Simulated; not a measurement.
# Charge state +1 of P_N in Be3N2 (P6_3/mmc), part 2 of 3

One charge state (+1) of a substitutional impurity in Be3N2 (P6_3/mmc), run in a cell of 120 host atoms with 1 N taken out and 1 P put in.

Plane-wave PAW DFT, PBEsol; relaxation and single points of a defect supercell at fixed charge in a uniform background.

So far: The structure; Geometry, PBEsol.

### 3. Single point on the relaxed structure

Level of this step: plane-wave PAW DFT, PBEsol; single point of a charged defect supercell on the structure relaxed with PBEsol.

Defect states can disperse in a cell of this size, so the energy is taken again at a 2×2×2 shifted mesh, on the relaxed structure. This run also reports how far each state near the gap is spread, and the spin density at the nuclei.

The sampling is now a 2×2×2 shifted mesh.

qp1_M1.point/input.yaml

```yaml
crystal:
  checkpoint: "../qp1_M1.relax.run"
  host: checkpoint
total_charge: 1
basis:
  ecutwfc: 420
  xc_grid: 2
hamiltonian:
  xc: pbesol
kpoints:
  mp_grid: { grid: [2, 2, 2], shift: [0.5, 0.5, 0.5] }
magnetization:
  spin_polarized: true
  initial_magnetization: 1
  spin_locking: { lock_magnetization: hard }
scf:
  occupations: { method: fermi_dirac, width: 0.01 }
  max_iter: 100
output:
  forces: true
  eigenvalues: true
  charged_corrections:
    epsilon: [4.54, 4.54, 5.47]
    static_epsilon: [11.71, 11.71, 32.82]
    defect_position: [0.5, 0.5, 0.5]
  eigenstates: { localisation: true }
  populations: true
  efg: {}
checkpoint:
  read: "../qp1_M1.relax.run"
  write: "../qp1_M1.point.run"
  compress: false
  write_wavefunctions: false
  write_every: 100000
```

On the command line:

```
dft run input.yaml --threads 4 --pin off --max-ram 7536MiB --backend cpu --events-out ev --progress --plain --runs-dir out
```

Numbers of over 12 decimals in the logs are rounded to 6 here.

Output:

```text
[...]
crystal.checkpoint: the structure is that of <dir>, a `relax` run, at its step 8: its result, under pbesol at a charge of 1 e; 120 atoms read, 0 with a starting moment; crystal.structure_sha256 for this input is
[...]
Crystal: 120 atoms, lattice volume = 812.349 Å³
Basis set: ecut = 420 eV, 15933 PW (Γ), exchange–correlation on 144×144×144 points (8 copies of the dense FFT grid, shifted against one another)
Bands: 312, of which v1, the nominal top of the filled ones, is band 192 counted from 1 (191 counted from 0)
Symmetry: 1 space group operations
[...]
k-points: 4 of 8 (time reversal used)
[...]
Stability of the state it starts from, as read at its close in the collinear treatment: not read negative (Ritz values of 1 − χ₀K, real part plus size of imaginary part, from 1.1 to 1.3, by its mixing steps under no symmetry); [...]
Starting moments: Σ|m| = 1 μB on 120 of 120 sites; this step starts from the density that it was given
[...]
iter 1 solved again at ethr=9.71e-7 eV; its pass at ethr=3.10e-3 eV (dr2=3.72e-3 eV) is discarded
[...]
SCF iter   8: F=-25171.998785 eV  HF=-25171.998785 eV  |F-HF|=1.20e-10  |Δ(HF+E_count)|=   2.35e-9  Δρ=2.58e-7 (↑2.58e-7 ↓2.03e-7)  dr2=5.90e-10  dr2_m=2.15e-10  M=1.000 μB ∫|m|=1.078 μB  ethr=5.45e-12  ⟨swp⟩=2.4  Hψ=4063  notcnv=0
SCF 1 converged in 8 iterations: F = -25171.998785 eV  dr2 = 5.90e-10
[...]
SCF converged after 8 iterations
[...]
Magnetization: 1.0000 μB (192.0000 up, 191.0000 down)
Absolute magnetization: 1.0794 μB (∫|ρ↑−ρ↓|, with the PAW one-centre terms)
[...]
Per-site moments (μB) at R_I (Å): [(-1.8920519696538908e-5, 0.685427), (-5.216007811827975e-5, 0.686531), (-1.8754531391740195e-5, 0.685435), [... 117 left out ...]
Free energy (F): -25171.998785 eV
[...]
Internal energy: -25171.994167 eV  (E = F + TS)
E sigma→0 (E₀):  -25171.996476 eV
Entropy (-TS):   -0.004618 eV (-0.038 meV/atom)
Fermi energy:    8.155652 (↑ 9.997337, ↓ 8.155587) eV
[...]
--- Forces (eV/Å), atoms counted from 1 ---
  atom   1  Be     0.00124555    -0.00643707    -0.00514364
  atom   2  Be    -0.00102287    -0.00106875    -0.00491640
  [... 3 atoms left out ...]
  atom   6  Be     0.00384244    -0.01640433     0.00296833
  [... 35 atoms left out ...]
  atom  42  Be     0.00568918     0.05606694     0.02799468
  [... 27 atoms left out ...]
  atom  70  Be    -0.00939128     0.05370374     0.03060741
  [... 12 atoms left out ...]
  atom  83  N      0.05485782    -0.00017639    -0.00045693
  [... 10 atoms left out ...]
  atom  94  Be     0.00598316    -0.05338468    -0.03123520
  atom  95  Be    -0.00592459    -0.05626622    -0.02738147
  [... 5 atoms left out ...]
  atom 101  Be    -0.00249983     0.01243433    -0.00378687
  [... 1 atom left out ...]
  atom 103  Be     0.00069080    -0.03743177     0.00158864
  [... 2 atoms left out ...]
  atom 106  Be    -0.00216626     0.03716247     0.00055300
  [... 5 atoms left out ...]
  atom 112  P     -0.00344390     0.00559074     0.00077665
  [... 8 atoms left out ...]
  max |Σ_I F_I| component: 8.81e-6 eV/Å
--- PAW observables at the nuclei: V_zz in 10²¹ V/m², potentials from the cell's mean, atoms counted from 1 ---
  [... 10 lines on atoms farther from the defect left out ...]
  atom   6  Be V_zz =    -0.373023   η = 0.6920   by run symmetry: allowed
            electrostatic potential = -244.130082 V   contact ρ = 235.761008 e/Å³   contact ρ_s (e/Å³): all electrons -0.008634, valence -0.009231
  [... 70 lines on atoms farther from the defect left out ...]
  atom  42  Be V_zz =    +0.482521   η = 0.9074   by run symmetry: allowed
[...]
atom  70  Be V_zz =    +0.477357   η = 0.9158   by run symmetry: allowed
[...]
atom  83  N  V_zz =    -1.700857   η = 0.2524   by run symmetry: allowed
[...]
atom  94  Be V_zz =    +0.479068   η = 0.9237   by run symmetry: allowed
[...]
atom  95  Be V_zz =    +0.481716   η = 0.9034   by run symmetry: allowed
[...]
atom 101  Be V_zz =    -0.371595   η = 0.6984   by run symmetry: allowed
[...]
atom 103  Be V_zz =    +0.865481   η = 0.1723   by run symmetry: allowed
[...]
atom 106  Be V_zz =    +0.864055   η = 0.1727   by run symmetry: allowed
[...]
atom 112  P  V_zz =    +6.809330   η = 0.2515   by run symmetry: allowed
[...]
F Makov-Payne    = n/a  (the rows are of the electrons' constant alone; dft place-levels tells what screens the charge)
[...]
--- Band table (eV; the first three rows and the last of 8) ---
[...]
[... further k-points left out ...]
--- Löwdin populations: 120 sites ---
  site symbol       q [e]    m [muB]
     0     Be      0.5192    -0.0001
     1     Be      0.5188    -0.0001
  [... 3 atoms left out ...]
     5     Be      0.5198    -0.0014
  [... 35 atoms left out ...]
    41     Be      0.5189    -0.0009
  [... 27 atoms left out ...]
    69     Be      0.5190    -0.0009
  [... 12 atoms left out ...]
    82      N      6.7372     0.0826
  [... 10 atoms left out ...]
    93     Be      0.5189    -0.0009
    94     Be      0.5190    -0.0009
  [... 5 atoms left out ...]
   100     Be      0.5198    -0.0014
  [... 1 atom left out ...]
   102     Be      0.5080    -0.0016
  [... 2 atoms left out ...]
   105     Be      0.5081    -0.0016
  [... 5 atoms left out ...]
   111      P      6.6579     0.2978
  [... 8 atoms left out ...]
  spilling = 0.048809 (of n_electrons = 383.000000)
```

The job ended after 4.9 min (4 threads of Arm Neoverse V1, shared host; peak memory 5.2 GiB).

Under PBEsol at a 2×2×2 shifted mesh the largest force component on this structure is 0.06 eV/Å.

From eigenstates.tsv, first k-point; energies on the run's zero. The participation number counts the atoms that a state is spread over, of 120; bands count from 0.

| spin | band | energy (eV) | occupation | participation | largest share on | share |
| --- | --- | --- | --- | --- | --- | --- |
| down | 185 | 7.278 | 1.00 | 58.8 | N79 | 0.03 |
| down | 186 | 7.407 | 1.00 | 59.4 | N120 | 0.03 |
| down | 187 | 7.438 | 1.00 | 56.5 | N115 | 0.03 |
| down | 188 | 7.621 | 1.00 | 60.8 | N89 | 0.03 |
| down | 189 | 7.871 | 1.00 | 17.5 | P112 | 0.17 |
| down | 190 | 7.920 | 1.00 | 15.4 | P112 | 0.21 |
| down | 191 | 8.252 | 0.00 | 18.6 | P112 | 0.18 |
| down | 192 | 12.337 | 0.00 | 108.1 | Be45 | 0.01 |
| down | 193 | 12.382 | 0.00 | 86.0 | Be104 | 0.02 |
| down | 194 | 12.425 | 0.00 | 82.7 | Be44 | 0.03 |
| down | 195 | 12.828 | 0.00 | 83.1 | Be42 | 0.03 |
| up | 186 | 7.394 | 1.00 | 59.0 | N19 | 0.03 |
| up | 187 | 7.416 | 1.00 | 56.0 | N117 | 0.03 |
| up | 188 | 7.579 | 1.00 | 60.1 | P112 | 0.04 |
| up | 189 | 7.821 | 1.00 | 22.0 | P112 | 0.15 |
| up | 190 | 7.845 | 1.00 | 14.9 | P112 | 0.21 |
| up | 191 | 8.064 | 1.00 | 26.0 | P112 | 0.14 |
| up | 192 | 12.331 | 0.00 | 107.1 | Be45 | 0.02 |
| up | 193 | 12.373 | 0.00 | 86.4 | Be104 | 0.02 |
| up | 194 | 12.414 | 0.00 | 82.6 | Be44 | 0.03 |
| up | 195 | 12.801 | 0.00 | 77.6 | Be42 | 0.03 |
| up | 196 | 12.986 | 0.00 | 81.5 | Be13 | 0.04 |

Löwdin populations of the atoms near the centre, and their excess over far atoms of the same element, which can also hold differences between inequivalent host sites (the log counts sites from 0):

| atom | distance from the centre (Å) | electrons | excess |
| --- | --- | --- | --- |
| P112 | 0.00 | 6.658 | - |
| Be101 | 2.06 | 0.520 | 0.001 |
| Be6 | 2.06 | 0.520 | 0.001 |
| Be70 | 2.09 | 0.519 | 0.001 |
| Be95 | 2.09 | 0.519 | 0.001 |
| Be42 | 2.09 | 0.519 | 0.001 |
| Be94 | 2.09 | 0.519 | 0.001 |
| Be103 | 2.24 | 0.508 | -0.010 |

The largest moments in the atoms' spheres: P112 0.11, N54 0.06, N83 0.06, N57 0.03, N119 0.03, N118 0.03 μB.

Contact couplings A = (2/3) μ0 ge μB gN μN ρs / (2S h), for each element's most abundant magnetic isotope:

| atom | isotope | distance from the centre (Å) | contact spin density (e/Å³) | A (MHz) |
| --- | --- | --- | --- | --- |
| P112 | 31P | 0.00 | 0.148 | 39.7 |
| N54 | 14N | 2.87 | 0.134 | 6.4 |
| N83 | 14N | 2.86 | 0.133 | 6.4 |
| N84 | 14N | 5.66 | 0.0527 | 2.5 |
| N53 | 14N | 5.66 | 0.0526 | 2.5 |
| N23 | 14N | 2.91 | 0.0294 | 1.4 |
| N114 | 14N | 2.91 | 0.0292 | 1.4 |
| N24 | 14N | 2.91 | 0.0279 | 1.3 |
| N113 | 14N | 2.91 | 0.0279 | 1.3 |
| N57 | 14N | 2.97 | 0.0255 | 1.2 |

(Part 2 of 3 ends here.)

[Logs are printed without paths, hosts, clocks, repeated set-up lines and the standing remarks that a program may print on its own settings, such as how far it seeks lower states.]

[Hosts, paths, dates, database ids (printed as entryN), source tags and the programs' standing remarks are cut or masked in the printed files.]

[A defect's name tells the site on which it was built; relaxed atoms can leave that site.]

[For some hosts the program warned that the k-mesh of the response run may be too coarse for force constants and the static dielectric constant; such warnings are not shown here.]
